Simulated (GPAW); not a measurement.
### Dielectric function and optical constants of MoSe2

Symmetry: P6_3/mmc, No. 194, hexagonal system. The conventional cell has a = 3.288 Å, b = 3.288 Å, c = 12.900 Å, α = 90.00°, β = 90.00°, γ = 120.00°. Mo has 6 Se at 2.49 Å nearest. Se has 3 Mo at 2.49 Å nearest. Farther neighbours and most contacts between anions are not listed.

- method: DFT, PBE, plane-wave PAW (GPAW data sets), scalar-relativistic, RPA, optical limit (and 2 further levels or steps)
- program: GPAW 26.7.0
- settings of one run: response mesh 12×12×6, line width 0.1 eV, local field cutoff 50 eV, cutoff 400 eV, RPA kernel
- cost: 3 runs, 9.7 min in all on 1 thread of Arm Neoverse V2, shared host (the runs of this entry)
- notes: The database entry behind the starting cell has ideal inner coordinates that were not refined. In this version of GPAW the matrix elements of the optical limit are incomplete, which can lower ε − 1 by up to a tenth where first-row anions or d states rule, and shift it by more in d metals. Excitons and phonon-assisted transitions are missing; PBE gaps are as a rule too small, which pulls the onset down and ε∞ up. Distinct maxima of Im ε, read by a parabola through the highest points, lie at 1.88 eV (8.3), 2.79 eV (24), 3.79 eV (16) and 4.23 eV (15) for E ∥ x.
- electronic dielectric constant ε∞, mean over x, y and z (by symmetry where fewer were run) (RPA): 12.1
- main peak of Im epsilon, first axis: 2.79 eV

At this level (PBE, RPA) MoSe2 has a mean ε∞ = 12.1 and n = 4.01 at 1550 nm (E ∥ x), and Im ε peaks at 2.8 eV (E ∥ x). On the mesh the gap is 0.87 eV and the least direct gap 1.36 eV, so on this mesh the band edges lie at different points.

[Hosts, paths, dates, database ids (printed as entryN), source tags and the programs' standing remarks are cut or masked in the printed files.]
